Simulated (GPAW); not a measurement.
# Ru L₃ edge of BaP2Ru2 (I4/mmm): cell size and cost

How large a supercell does the Ru L₃ edge of BaP2Ru2 (I4/mmm) need, and what does it cost? The absorber has 4 P at 2.31 Å and 4 Ru at 2.85 Å (8-fold, site symmetry -4m2).

The runs were made apart and are set side by side; the one with the holes farthest apart serves as the reference. All curves get a further Gaussian of 1.5 eV full width, so that line shapes and meshes matter less.

## (1) Cost and result by level

| run | hole distance (Å) | k mesh | core time | raw zero (eV) | zero less the added terms (eV) | r.m.s. from the reference after the best shift (%) |
| --- | --- | --- | --- | --- | --- | --- |
| GPAW LDA, 10 atoms | 5.7 | 4×4×4 | 8.6 min | 2869.5 | - | 1 |
| GPAW LDA, 20 atoms | 6.8 | 4×4×4 | 1.7 h | 2869.4 | - | - |

Times are from shared hosts.

| E (eV) | GPAW LDA, 10 atoms | GPAW LDA, 20 atoms |
| --- | --- | --- |
| -2.00 | 0.09 | 0.06 |
| -1.25 | 0.38 | 0.27 |
| -0.50 | 1.02 | 0.81 |
| 0.25 | 1.83 | 1.63 |
| 1.00 | 2.25 | 2.21 |
| 1.75 | 2.07 | 2.15 |
| 2.50 | 1.69 | 1.76 |
| 3.25 | 1.46 | 1.48 |
| 4.00 | 1.35 | 1.35 |
| 4.75 | 1.20 | 1.22 |
| 5.50 | 1.02 | 1.04 |
| 6.25 | 0.89 | 0.90 |
| 7.00 | 0.87 | 0.86 |
| 7.75 | 0.91 | 0.89 |
| 8.50 | 0.92 | 0.92 |
| 9.25 | 0.90 | 0.90 |
| 10.00 | 0.84 | 0.85 |
| 10.75 | 0.78 | 0.79 |
| 11.50 | 0.75 | 0.75 |
| 12.25 | 0.74 | 0.73 |
| 13.00 | 0.70 | 0.70 |
| 13.75 | 0.64 | 0.65 |
| 14.50 | 0.59 | 0.60 |
| 15.25 | 0.57 | 0.57 |
| 16.00 | 0.58 | 0.57 |
| 16.75 | 0.60 | 0.59 |
| 17.50 | 0.63 | 0.62 |
| 18.25 | 0.65 | 0.64 |
| 19.00 | 0.66 | 0.65 |
| 19.75 | 0.65 | 0.65 |
| 20.50 | 0.64 | 0.63 |
| 21.25 | 0.63 | 0.62 |
| 22.00 | 0.62 | 0.62 |
| 22.75 | 0.62 | 0.62 |
| 23.50 | 0.62 | 0.62 |
| 24.25 | 0.61 | 0.61 |
| 25.00 | 0.61 | 0.60 |
| 25.75 | 0.60 | 0.59 |
| 26.50 | 0.59 | 0.59 |
| 27.25 | 0.59 | 0.59 |
| 28.00 | 0.59 | 0.59 |
| 28.75 | 0.59 | 0.58 |
| 29.50 | 0.58 | 0.57 |
| 30.25 | 0.56 | 0.56 |
| 31.00 | 0.54 | 0.54 |
| 31.75 | 0.53 | 0.53 |

## (2) Reading

The smallest cell differs from the reference by 1 % r.m.s. after a shift of 0.2 eV at 0.086 of its cost, so it already gives the shape. Its highest intensity below 24 eV lies at 1.2 eV against 1.2 eV. Whether the reference itself is converged wasn't tested.

Only the L₃ part is meant: spin–orbit coupling of the core level isn't computed and the L₂ copy isn't added. The script folds with a Gaussian, whereas the core hole's own line is a Lorentzian, so the onset is too steep and the first peak too high. Lifetime broadening is put in by hand, and intensities beyond about 20 eV depend on it. Some cells keep the holes under 6.5 Å apart, so shapes are probably not fully converged. The structures are entries of the Materials Project (computed), used as given.

Measured cost of this study's runs, whether or not they are used above (GPAW, LDA, BaP2Ru2, cutoff 430 eV), on shared hosts:

| run | atoms | k-mesh | spectrum's k-mesh | empty bands | core hole | hardware | wall time |
| --- | --- | --- | --- | --- | --- | --- | --- |
| SCF | 5 | 9×9×9 | – | – | – | 4 MPI ranks of Arm Neoverse V2 | 71 s |
| SCF | 20 | 4×3×3 | – | – | – | 4 MPI ranks of Arm Neoverse V2 | 3.1 min |
| core-level spectrum | 20 | 4×3×3 | 4×4×4 | 281 | XCH | 4 MPI ranks of Arm Neoverse V2 | 25 min |
| SCF | 5 | 9×9×9 | – | – | – | 4 MPI ranks of Intel Xeon Platinum 8488C (Sapphire Rapids) | 53 s |
| SCF | 10 | 4×4×4 | – | – | – | 4 MPI ranks of Intel Xeon Platinum 8488C (Sapphire Rapids) | 44 s |
| core-level spectrum | 10 | 4×4×4 | 4×4×4 | 142 | XCH | 4 MPI ranks of Intel Xeon Platinum 8488C (Sapphire Rapids) | 2.1 min |

[Hosts, paths, dates, database ids (printed as entryN), source tags and the programs' standing remarks are cut or masked in the printed files.]
